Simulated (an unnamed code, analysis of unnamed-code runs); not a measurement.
# Charge state +1 of Al_i (6-fold void) in AlN (F-43m)

Wanted: the geometry of Al_i (6-fold void) at charge +1 in AlN (F-43m), and the states that it brings. We take a cell of 54 host atoms with 1 Al put in.

Main program and level: unnamed code; plane-wave PAW DFT, PBE; relaxation and single points of a defect supercell at fixed charge in a uniform background.

**1. The starting structure**

The cell holds 55 atoms: 28 Al and 27 N. Its edges and angles: a = 9.339 Å, b = 9.339 Å, c = 9.339 Å, α = 60.0°, β = 60.0°, γ = 60.0°. It derives from AlN (space group F-43m). Nearest the centre at fractional (0.875, 0.208, 0.208): Al55 at 0.00 Å, N2 at 1.83 Å, Al3 at 1.83 Å, Al7 at 1.83 Å, N40 at 1.83 Å, N44 at 1.83 Å, Al45 at 1.83 Å, Al1 at 2.86 Å. The cell carries charge +1.

Coordinates:

```xyz
55
Lattice="0.0000 6.6037 6.6037 6.6037 0.0000 6.6037 6.6037 6.6037 0.0000" Properties=species:S:1:pos:R:3 pbc="T T T"
Al    0.0000    0.0000    0.0000
N     1.1006    1.1006    1.1006
Al    2.2012    2.2012    0.0000
N     3.3019    3.3019    1.1006
Al    4.4025    4.4025    0.0000
N     5.5031    5.5031    1.1006
Al    2.2012    0.0000    2.2012
N     3.3019    1.1006    3.3019
Al    4.4025    2.2012    2.2012
N     5.5031    3.3019    3.3019
Al    6.6037    4.4025    2.2012
N     7.7044    5.5031    3.3019
Al    4.4025    0.0000    4.4025
N     5.5031    1.1006    5.5031
Al    6.6037    2.2012    4.4025
N     7.7044    3.3019    5.5031
Al    8.8050    4.4025    4.4025
N     9.9056    5.5031    5.5031
Al    0.0000    2.2012    2.2012
N     1.1006    3.3019    3.3019
Al    2.2012    4.4025    2.2012
N     3.3019    5.5031    3.3019
Al    4.4025    6.6037    2.2012
N     5.5031    7.7044    3.3019
Al    2.2012    2.2012    4.4025
N     3.3019    3.3019    5.5031
Al    4.4025    4.4025    4.4025
N     5.5031    5.5031    5.5031
Al    6.6037    6.6037    4.4025
N     7.7044    7.7044    5.5031
Al    4.4025    2.2012    6.6037
N     5.5031    3.3019    7.7044
Al    6.6037    4.4025    6.6037
N     7.7044    5.5031    7.7044
Al    8.8050    6.6037    6.6037
N     9.9056    7.7044    7.7044
Al    0.0000    4.4025    4.4025
N     1.1006    5.5031    5.5031
Al    2.2012    6.6037    4.4025
N     3.3019    7.7044    5.5031
Al    4.4025    8.8050    4.4025
N     5.5031    9.9056    5.5031
Al    2.2012    4.4025    6.6037
N     3.3019    5.5031    7.7044
Al    4.4025    6.6037    6.6037
N     5.5031    7.7044    7.7044
Al    6.6037    8.8050    6.6037
N     7.7044    9.9056    7.7044
Al    4.4025    4.4025    8.8050
N     5.5031    5.5031    9.9056
Al    6.6037    6.6037    8.8050
N     7.7044    7.7044    9.9056
Al    8.8050    8.8050    8.8050
N     9.9056    9.9056    9.9056
Al    2.7516    7.1541    7.1541
```

Screening for the image-charge correction: ε∞ = 4.64, ε0 = 8.51, computed on the host (DFPT, PBEsol, on the r2SCAN cell), and a cell off the functional's own equilibrium shifts the ionic part.

The cell's shortest repeat is 9.3 Å.

The run is spin-polarised, with the moment locked to 2 μB.

**2. Relaxing the atoms, PBE**

Each atom starts 0.05 Å or so off its site in a random direction: a symmetric start keeps its symmetry, and would miss off-centre moves and Jahn–Teller distortions. Forces are taken at the zone centre alone. The cell holds 1 electron fewer than the neutral one, with a uniform background that keeps it neutral on the whole. The moment is locked at 2 μB to get this spin state; other moments, where tried, are runs of their own.

qp1_M2.relax_smeared/input.yaml reads:

```yaml
crystal:
  lattice:
    - [0.0, 2.20124979, 2.20124979]
    - [2.20124979, 0.0, 2.20124979]
    - [2.20124979, 2.20124979, 0.0]
  atoms:
    - { symbol: Al, position: [0.0, 0.0, 0.0] }
    - { symbol: "N", position: [0.25, 0.25, 0.25] }
  supercell: [3, 3, 3]
  defects:
    - { interstitial: { symbol: Al, position: [0.875, 0.208333, 0.208333] } }
total_charge: 1
basis:
  ecutwfc: 420
  xc_grid: 2
hamiltonian:
  xc: pbe
  pseudopotentials: { kind: paw, paw: { folder: soft_1 } }
kpoints:
  mp_grid: { grid: [1, 1, 1] }
magnetization:
  spin_polarized: true
  initial_magnetization: 2
  spin_locking: { lock_magnetization: hard }
scf:
  occupations: { method: fermi_dirac, width: 0.01 }
  max_iter: 60
output:
  forces: true
  charged_corrections: { epsilon: 4.64, static_epsilon: 8.51 }
relax:
  f_tol: 0.01
  max_steps: 80
  random_displacement: { amplitude: 0.05, seed: 7007 }
checkpoint:
  write: "../qp1_M2.relax_smeared.run"
  compress: false
  write_wavefunctions: true
  write_every: 100000
```

Command:

```
$ dft run input.yaml --threads 4 --pin off --max-ram 7536MiB --backend cpu --events-out ev --progress --plain --runs-dir out
```

Numbers of over 12 decimals in the logs are rounded to 6 here.

What it wrote:

```text
[... repeated set-up lines and file paths are left out, and long positions are rounded to six places ...]
Engine: dft, x86_64-unknown-linux-gnu
Pseudopotentials: kind: paw
Pseudopotential: Al, paw, valence charge 3, recommended cutoff 420 eV (normal), soft_1/Al.paw
Pseudopotential: N, paw, valence charge 5, recommended cutoff 420 eV (normal), soft_1/N.paw
Functional definition: PBE
  parameter kappa = 0.804
  parameter beta = 0.066725
  exchange = pbe_x(kappa = kappa, mu = beta*pi^2/3)
  correlation = pbe_c(beta = beta)
Crystal: 55 atoms, lattice volume = 575.972 Å³
Basis set: ecut = 420 eV, 11191 PW (Γ), exchange–correlation on 128×128×128 points (8 copies of the dense FFT grid, shifted against one another)
Bands: 165, of which v1, the nominal top of the filled ones, is band 109 counted from 1 (108 counted from 0)
Symmetry: 1 space group operations
k-points: 1
Non-local potential: Al, projectors of the file, l = 0: 2, l = 1: 2, l = 2: 1
Non-local potential: N, projectors of the file, l = 0: 2, l = 1: 2, l = 2: 1
PAW form: soft (Blöchl's): semilocal exchange-correlation on the pseudo side does not see the compensation charge
PAW one-centre angular grid: Al, 110 points (default); XC on 64 Gauss nodes
PAW one-centre angular grid: N, 110 points (default); XC on 64 Gauss nodes
Initial density: superposition of atomic densities (chi_scale 0.1, normalization cell, long waves kept (reshape's long-wave potential 0.14 eV rms))
Starting moments: Σ|m| = 2 μB on 55 of 55 sites
Initial wavefunctions: pseudopotential atomic-orbital guess
Functional: x = pbe(κ = 0.804, μ = 0.219515), c = pbe(β = 0.066725)
SCF iter   1: F=—  HF=-25518.203439 eV  |F-HF|=—  |Δ(HF+E_count)|=         —  Δρ=7.15e-2 (↑7.10e-2 ↓7.15e-2)  dr2=1.44e2  dr2_m=1.91e-1  M=2.000 μB ∫|m|=2.003 μB  β_m=0.30  ethr=3.10e-3  ⟨swp⟩=6.0  Hψ=1516  notcnv=0  defer=54
preconditioner: auto → Resta (q_TF=auto, 2.320 Å⁻¹)  ε∞=3.7  [insulator: Δε(μ)=0.525 eV  Ē_g=14.025 eV  σ=0.010 eV  W_gap=1.00  n_scr=112 (ndim 8)  ℏωp=22.8 eV  f_vac=0.000  D(μ)=0.00/eV (n_scr^D=0)  ε∞_Penn≈3.7]
spin=Collinear: Resta preconditioning applied to the charge; magnetization (m = ρ↑ − ρ↓) channel mixes plain (no charge-response kernel on spin).
SCF iter   2: F=—  HF=-25484.786663 eV  |F-HF|=—  |Δ(HF+E_count)|=    3.34e1  Δρ=3.45e-2 (↑3.40e-2 ↓3.45e-2)  dr2=3.45e1  dr2_m=8.71e-2  M=2.000 μB ∫|m|=2.009 μB  β_m=0.43  ethr=3.10e-3  ⟨swp⟩=3.0  Hψ=622  notcnv=0  defer=100
SCF iter   3: F=—  HF=-25475.187671 eV  |F-HF|=—  |Δ(HF+E_count)|=    9.60e0  Δρ=1.43e-2 (↑1.41e-2 ↓1.43e-2)  dr2=2.80e0  dr2_m=1.29e-2  M=2.000 μB ∫|m|=2.046 μB  β_m=0.67  ethr=3.10e-3  ⟨swp⟩=3.5  Hψ=549  notcnv=0  defer=100
SCF iter   4: F=—  HF=-25474.882186 eV  |F-HF|=—  |Δ(HF+E_count)|=   3.05e-1  Δρ=2.21e-3 (↑2.21e-3 ↓2.14e-3)  dr2=7.25e-2  dr2_m=4.53e-4  M=2.000 μB ∫|m|=2.087 μB  β_m=0.71  ethr=1.28e-3  ⟨swp⟩=2.5  Hψ=425  notcnv=0  defer=100
SCF iter   5: F=—  HF=-25474.901632 eV  |F-HF|=—  |Δ(HF+E_count)|=   1.94e-2  Δρ=6.63e-4 (↑6.52e-4 ↓6.63e-4)  dr2=8.64e-3  dr2_m=3.95e-5  M=2.000 μB ∫|m|=2.094 μB  β_m=0.72  ethr=3.32e-5  ⟨swp⟩=2.5  Hψ=446  notcnv=0  defer=100
SCF iter   6: F=—  HF=-25474.903751 eV  |F-HF|=—  |Δ(HF+E_count)|=   2.12e-3  Δρ=3.08e-4 (↑3.08e-4 ↓2.85e-4)  dr2=1.72e-3  dr2_m=1.64e-5  M=2.000 μB ∫|m|=2.095 μB  β_m=0.75  ethr=3.96e-6  ⟨swp⟩=2.0  Hψ=460  notcnv=0  defer=100
SCF iter   7: F=—  HF=-25474.904787 eV  |F-HF|=—  |Δ(HF+E_count)|=   1.04e-3  Δρ=8.41e-5 (↑8.41e-5 ↓7.77e-5)  dr2=1.29e-4  dr2_m=9.35e-7  M=2.000 μB ∫|m|=2.096 μB  β_m=0.86  ethr=7.87e-7  ⟨swp⟩=2.0  Hψ=496  notcnv=0  defer=100
SCF iter   8: F=—  HF=-25474.904846 eV  |F-HF|=—  |Δ(HF+E_count)|=   5.88e-5  Δρ=3.96e-5 (↑3.96e-5 ↓3.75e-5)  dr2=3.56e-5  dr2_m=1.44e-7  M=2.000 μB ∫|m|=2.096 μB  β_m=0.71  ethr=5.91e-8  ⟨swp⟩=2.0  Hψ=447  notcnv=0  defer=100
SCF iter   9: F=-25474.904840 eV  HF=-25474.904840 eV  |F-HF|=2.11e-8  |Δ(HF+E_count)|=   6.07e-6  Δρ=5.01e-6 (↑5.01e-6 ↓4.86e-6)  dr2=3.47e-7  dr2_m=1.30e-8  M=2.000 μB ∫|m|=2.096 μB  ethr=1.15e-9  ⟨swp⟩=2.0  Hψ=987  notcnv=0
SCF 1 converged in 9 iterations: F = -25474.904840 eV  dr2 = 3.47e-7
  greatest PAW one-centre occupation: 0.826 electrons in one spin orbital (limit 2), on the N atom at site 43 (counted from 0), in its partial waves of l = 0
relax step   1: F+E_penalty+E_count = -25474.90484001 eV  Δ(F+E_penalty+E_count) = +0.000e0 eV  max|allowed force component| = 1.595e1 eV/Å  Δτ_max = 0.0000 Å  (9 SCF iters, dr2 threshold 2.50e-6 eV, accepted)
[... the SCF cycles and remarks between the steps are left out from here to the last step ...]
relax step   2: F+E_penalty+E_count = -25482.90454645 eV  Δ(F+E_penalty+E_count) = -8.000e0 eV  max|allowed force component| = 7.355e0 eV/Å  Δτ_max = 0.1943 Å  (6 SCF iters, dr2 threshold 1.00e-4 eV, accepted)
relax step   3: F+E_penalty+E_count = -25486.20011531 eV  Δ(F+E_penalty+E_count) = -3.296e0 eV  max|allowed force component| = 1.594e0 eV/Å  Δτ_max = 0.1949 Å  (7 SCF iters, dr2 threshold 1.00e-4 eV, accepted)
relax step   4: F+E_penalty+E_count = -25486.88549884 eV  Δ(F+E_penalty+E_count) = -6.854e-1 eV  max|allowed force component| = 1.643e0 eV/Å  Δτ_max = 0.2000 Å  (6 SCF iters, dr2 threshold 1.00e-4 eV, accepted)
relax step   5: F+E_penalty+E_count = -25487.35411674 eV  Δ(F+E_penalty+E_count) = -4.686e-1 eV  max|allowed force component| = 1.095e0 eV/Å  Δτ_max = 0.1503 Å  (6 SCF iters, dr2 threshold 1.00e-4 eV, accepted)
relax step   6: F+E_penalty+E_count = -25487.88343515 eV  Δ(F+E_penalty+E_count) = -5.293e-1 eV  max|allowed force component| = 5.373e-1 eV/Å  Δτ_max = 0.2000 Å  (6 SCF iters, dr2 threshold 1.00e-4 eV, accepted)
relax step   7: F+E_penalty+E_count = -25487.98001028 eV  Δ(F+E_penalty+E_count) = -9.658e-2 eV  max|allowed force component| = 1.338e0 eV/Å  Δτ_max = 0.1950 Å  (7 SCF iters, dr2 threshold 6.96e-5 eV, accepted)
relax step   8: F+E_penalty+E_count = -25488.06051310 eV  Δ(F+E_penalty+E_count) = -8.050e-2 eV  max|allowed force component| = 4.774e-1 eV/Å  Δτ_max = 0.1192 Å  (7 SCF iters, dr2 threshold 1.00e-4 eV, accepted)
relax step   9: F+E_penalty+E_count = -25487.48966660 eV  Δ(F+E_penalty+E_count) = +5.708e-1 eV  max|allowed force component| = 1.561e0 eV/Å  Δτ_max = 0.1124 Å  (7 SCF iters, dr2 threshold 2.90e-5 eV, rejected (line search))
relax step  10: F+E_penalty+E_count = -25488.11567965 eV  Δ(F+E_penalty+E_count) = -5.517e-2 eV  max|allowed force component| = 1.058e-1 eV/Å  Δτ_max = 0.0414 Å  (10 SCF iters, accepted)
[...]
relax step  19: F+E_penalty+E_count = -25488.21222077 eV  Δ(F+E_penalty+E_count) = -2.498e-2 eV  max|allowed force component| = 4.117e-1 eV/Å  Δτ_max = 0.0604 Å  (8 SCF iters, dr2 threshold 5.59e-6 eV, accepted)
relax step  20: F+E_penalty+E_count = -25488.24292235 eV  Δ(F+E_penalty+E_count) = -3.070e-2 eV  max|allowed force component| = 3.147e-1 eV/Å  Δτ_max = 0.0208 Å  (5 SCF iters, dr2 threshold 1.00e-4 eV, accepted)
relax step  21: F+E_penalty+E_count = -25488.25717300 eV  Δ(F+E_penalty+E_count) = -1.425e-2 eV  max|allowed force component| = 1.135e-1 eV/Å  Δτ_max = 0.0305 Å  (6 SCF iters, dr2 threshold 5.78e-5 eV, accepted)
relax step  22: F+E_penalty+E_count = -25488.25950997 eV  Δ(F+E_penalty+E_count) = -2.337e-3 eV  max|allowed force component| = 7.493e-2 eV/Å  Δτ_max = 0.0083 Å  (6 SCF iters, dr2 threshold 1.68e-6 eV, accepted)
relax step  23: F+E_penalty+E_count = -25488.26171109 eV  Δ(F+E_penalty+E_count) = -2.201e-3 eV  max|allowed force component| = 2.455e-2 eV/Å  Δτ_max = 0.0149 Å  (7 SCF iters, dr2 threshold 7.30e-7 eV, accepted)
relax step  24: F+E_penalty+E_count = -25488.26211837 eV  Δ(F+E_penalty+E_count) = -4.073e-4 eV  max|allowed force component| = 3.104e-2 eV/Å  Δτ_max = 0.0119 Å  (7 SCF iters, accepted)
relax step  25: F+E_penalty+E_count = -25488.26236668 eV  Δ(F+E_penalty+E_count) = -2.483e-4 eV  max|allowed force component| = 1.108e-2 eV/Å  Δτ_max = 0.0041 Å  (7 SCF iters, dr2 threshold 1.03e-7 eV, accepted)
relax step  26: F+E_penalty+E_count = -25488.26186609 eV  Δ(F+E_penalty+E_count) = +5.006e-4 eV  max|allowed force component| = 3.012e-2 eV/Å  Δτ_max = 0.0066 Å  (6 SCF iters, rejected (line search))
SCF iter   1: F=—  HF=-25488.262030 eV  |F-HF|=—  |Δ(HF+E_count)|=         —  Δρ=1.28e-4 (↑1.28e-4 ↓1.25e-4)  dr2=4.44e-4  dr2_m=5.89e-6  M=2.000 μB ∫|m|=2.084 μB  β_m=0.30  ethr=1.96e-6  ⟨swp⟩=4.0  Hψ=769  notcnv=0  defer=99
SCF iter   2: F=—  HF=-25488.261969 eV  |F-HF|=—  |Δ(HF+E_count)|=   6.04e-5  Δρ=9.07e-5 (↑9.07e-5 ↓8.63e-5)  dr2=2.08e-4  dr2_m=3.61e-6  M=2.000 μB ∫|m|=2.084 μB  β_m=0.61  ethr=2.04e-7  ⟨swp⟩=1.0  Hψ=380  notcnv=0  defer=99
SCF iter   3: F=—  HF=-25488.261929 eV  |F-HF|=—  |Δ(HF+E_count)|=   4.02e-5  Δρ=2.48e-5 (↑2.48e-5 ↓2.20e-5)  dr2=1.21e-5  dr2_m=2.84e-7  M=2.000 μB ∫|m|=2.084 μB  β_m=0.60  ethr=9.55e-8  ⟨swp⟩=2.0  Hψ=443  notcnv=0  defer=99
SCF iter   4: F=—  HF=-25488.262434 eV  |F-HF|=—  |Δ(HF+E_count)|=   5.05e-4  Δρ=9.12e-6 (↑9.12e-6 ↓6.66e-6)  dr2=1.42e-6  dr2_m=5.19e-8  M=2.000 μB ∫|m|=2.084 μB  β_m=0.79  ethr=5.53e-9  ⟨swp⟩=2.0  Hψ=447  notcnv=0  defer=99
iter 5 did not close the SCF: its close was put off for a magnetic moment that had not settled (scf_convergence_deferred on its scf_iter line)
SCF iter   5: F=-25488.262434 eV  HF=-25488.262434 eV  |F-HF|=4.34e-8  |Δ(HF+E_count)|=   9.01e-8  Δρ=1.95e-6 (↑1.95e-6 ↓1.88e-6)  dr2=9.11e-8  dr2_m=1.59e-9  M=2.000 μB ∫|m|=2.084 μB  β_m=0.80  ethr=4.59e-11  ⟨swp⟩=2.0  Hψ=998  notcnv=0
SCF iter   6: F=-25488.262434 eV  HF=-25488.262434 eV  |F-HF|=1.61e-8  |Δ(HF+E_count)|=  9.57e-10  Δρ=1.07e-6 (↑1.07e-6 ↓1.03e-6)  dr2=2.43e-8  dr2_m=1.69e-10  M=2.000 μB ∫|m|=2.084 μB  ethr=4.18e-11  ⟨swp⟩=1.0  Hψ=787  notcnv=0
SCF 27 converged in 6 iterations: F = -25488.262434 eV  dr2 = 2.43e-8
relax step  27: F+E_penalty+E_count = -25488.26243408 eV  Δ(F+E_penalty+E_count) = -6.739e-5 eV  max|allowed force component| = 3.756e-3 eV/Å  Δτ_max = 0.0013 Å  (6 SCF iters, accepted)
NSCF: frozen V_eff on 1 k-points
the band table was solved once a step of the walk had ended and its energy, with any forces and stress, was formed, with the checks that follow a solve (1737 applications of the Hamiltonian). They found nothing against the state; [...]
SCF converged after 6 iterations
Stability checked in part: among states of this total moment the steps that led to this state did not find it unstable. No probe was made; neither looks for a lower state of another moment (fixed_total_moment; see scf.lower_state_search)
Magnetization: 2.0000 μB (110.0000 up, 108.0000 down)
Absolute magnetization: 2.0858 μB (∫|ρ↑−ρ↓|, with the PAW one-centre terms)
Spin contamination: 0.0043 ħ² per cell (⟨S²⟩ above its minimum at these occupations)
Per-site moments (μB) at R_I (Å): [(0.025685, 0.755095), (0.024889, 0.743559), (0.00313353, 0.752013), [... 52 left out ...]
Free energy (F): -25488.262434 eV
Harris-Foulkes:  -25488.262434 eV  (|F-HF|=1.61e-8)
Internal energy: -25488.262434 eV  (E = F + TS)
E sigma→0 (E₀):  -25488.262434 eV
Fermi energy:    10.790806 (↑ 10.986777, ↓ 8.974397) eV
--- Per-component energies (eV) ---
  E_band       = 441.668845
  E_kinetic    = 4263.466106
  E_local      = -5725.335398  (includes V_loc(G=0)·N_el)
  E_nonlocal   = 1209.834738
  E_hartree    = 2129.269667
  E_xc         = -2706.573403
  E_vxc        = -2910.785527  (∫ρ·V_xc dr)
  E_paw        = -16611.794122  (= ΣΔE_a)
  E_vpaw       = -654.074004  (= ΣTr[D̂ρ^β])
  E_aug_tail   = 0.023396  (compensation charges beyond the density's cutoff)
  E_ewald      = -8047.153418
  E_smearing   = -0.000000  (= −TS)
  E_closure    = -0.000000  (closes the sum)
  E_deformation_potential = 17.246081  (in the stress; not in F)
  Σ components = -25488.262434   (vs F -25488.262434, Δ=0.00e0)
--- Forces (eV/Å), atoms counted from 1 ---
  atom   1  Al     0.00244970    -0.00088564    -0.00085179
  atom   2  N     -0.00149344     0.00275816     0.00277873
  atom   3  Al    -0.00032791    -0.00088405    -0.00152173
  [... 3 atoms left out ...]
  atom   7  Al    -0.00027851    -0.00142371    -0.00084697
  [... 30 atoms left out ...]
  atom  38  N      0.00136377    -0.00059732    -0.00056652
  atom  39  Al     0.00176767    -0.00011909     0.00366346
  atom  40  N     -0.00010066     0.00136339    -0.00131056
  [... 3 atoms left out ...]
  atom  44  N     -0.00014242    -0.00129907     0.00134214
  atom  45  Al     0.00051296     0.00161874     0.00163414
  [... 9 atoms left out ...]
  atom  55  Al    -0.00312058    -0.00122202    -0.00123515
  max |Σ_I F_I| component: 4.84e-5 eV/Å
--- Charged-cell corrections in eV (Makov–Payne, q = +1.000 e, ε = 8.510) ---
  F (periodic)     = -25488.262434  (uncorrected; the corrections below are reported, never added to it)
  E_corr1          = +0.293696  (monopole, q²α_M/2εL)
  F Makov-Payne    = -25487.968738  (F + E_corr1; no measured alignment; for a localised charge, not one spread in a band: unchecked)
  no potential alignment in this run, which stands beside a crystal: run the host's input off dft write-host-input, and read the two finished runs by dft place-levels (neither reads a slab, a wire or a sheet, whose cell leaves a vacuum)
--- Band table (eV) ---
  k-point 0 ↑: bands = ["-8.3392", "-7.2826", "-6.9858", "-6.9623", [... 157 left out ...] "17.9432", "18.0036", "18.0403", "18.0910"]
  k-point 0 ↓: bands = ["-8.2838", "-7.2454", "-6.9293", "-6.9228", [... 157 left out ...] "18.0922", "18.0991", "18.1015", "18.1729"]
--- Relaxed structure (27 steps of the walk, 24 accepted, 0 SCFs on fresh bases) ---
  F+E_penalty+E_count = -25488.26243408 eV   max|allowed force component| = 3.756e-3 eV/Å
  atoms:
    - { symbol: Al, position: [0.001183, -0.022386, -0.022765] }
    - { symbol: N, position: [0.075733, 0.088710, 0.088332] }
    - { symbol: Al, position: [0.021414, -0.014806, 0.349228] }
    [... 3 atoms left out ...]
    - { symbol: Al, position: [0.021409, 0.349608, -0.015183] }
    [... 30 atoms left out ...]
    - { symbol: N, position: [0.747156, 0.092271, 0.091892] }
    - { symbol: Al, position: [0.649166, -0.014404, 0.353022] }
    - { symbol: N, position: [0.756166, 0.087136, 0.404946] }
    [... 3 atoms left out ...]
    - { symbol: N, position: [0.756166, 0.405325, 0.086758] }
    - { symbol: Al, position: [0.653942, 0.349427, 0.349050] }
    [... 9 atoms left out ...]
    - { symbol: Al, position: [0.839411, 0.164802, 0.164423] }
```

The job ended after 62 s (4 threads of Intel Xeon 6975P-C (Granite Rapids), shared host; peak memory 0.95 GiB; 3.7 min of CPU time).

The steps of the relaxation (22 of 27):

```csv
step,energy less that of the first step (eV),largest force component (eV/Å)
1,0.0000,15.9476
2,-7.9997,7.3549
3,-11.2953,1.5936
5,-12.4493,1.0947
6,-12.9786,0.5373
7,-13.0752,1.3385
8,-13.1557,0.4774
10,-13.2108,0.1058
11,-13.2135,0.0349
12,-13.2139,0.0165
13,-13.2148,0.0545
15,-13.2188,0.0938
16,-13.2234,0.7124
17,-13.2572,0.2087
18,-13.2824,0.2553
20,-13.3381,0.3147
21,-13.3523,0.1135
22,-13.3547,0.0749
23,-13.3569,0.0245
25,-13.3575,0.0111
26,-13.3570,0.0301
27,-13.3576,0.0038
```

Relaxation steps 9, 14, 26 were tried and not accepted.

The atoms that moved most (Å, from the sites as typed, ahead of the random displacement, the mean shift of all atoms taken out):

```
atom      dx      dy      dz  length
Al55  -0.574  -0.524  -0.524   0.938
 Al1  -0.295  -0.142  -0.142   0.357
 Al3   0.010   0.247   0.042   0.251
 Al7   0.010   0.042   0.247   0.251
Al43   0.038  -0.212   0.015   0.216
Al39   0.038   0.015  -0.212   0.216
Al45   0.213   0.021   0.021   0.215
 N38   0.119   0.039   0.039   0.130
```

The largest force component ends at 0.0038 eV/Å, within the tolerance of 0.01 eV/Å. The energy fell by 13.36 eV, counted from the randomly displaced start.

Neighbours of Al55 at the end:

```
atom  distance (Å)
  N2         1.803
 N38         1.813
 N40         1.834
 N44         1.834
 Al7         2.423
 Al3         2.423
Al45         2.438
Al39         2.441
Al43         2.441
 Al1         2.484
```

(Continued in part 2 of 2.)

[Logs are printed without paths, hosts, clocks, repeated set-up lines and the standing remarks that a program may print on its own settings, such as how far it seeks lower states.]

[Hosts, paths, dates, database ids (printed as entryN), source tags and the programs' standing remarks are cut or masked in the printed files.]

[A defect's name tells the site on which it was built; relaxed atoms can leave that site.]

[For some hosts the program warned that the k-mesh of the response run may be too coarse for force constants and the static dielectric constant; such warnings are not shown here.]
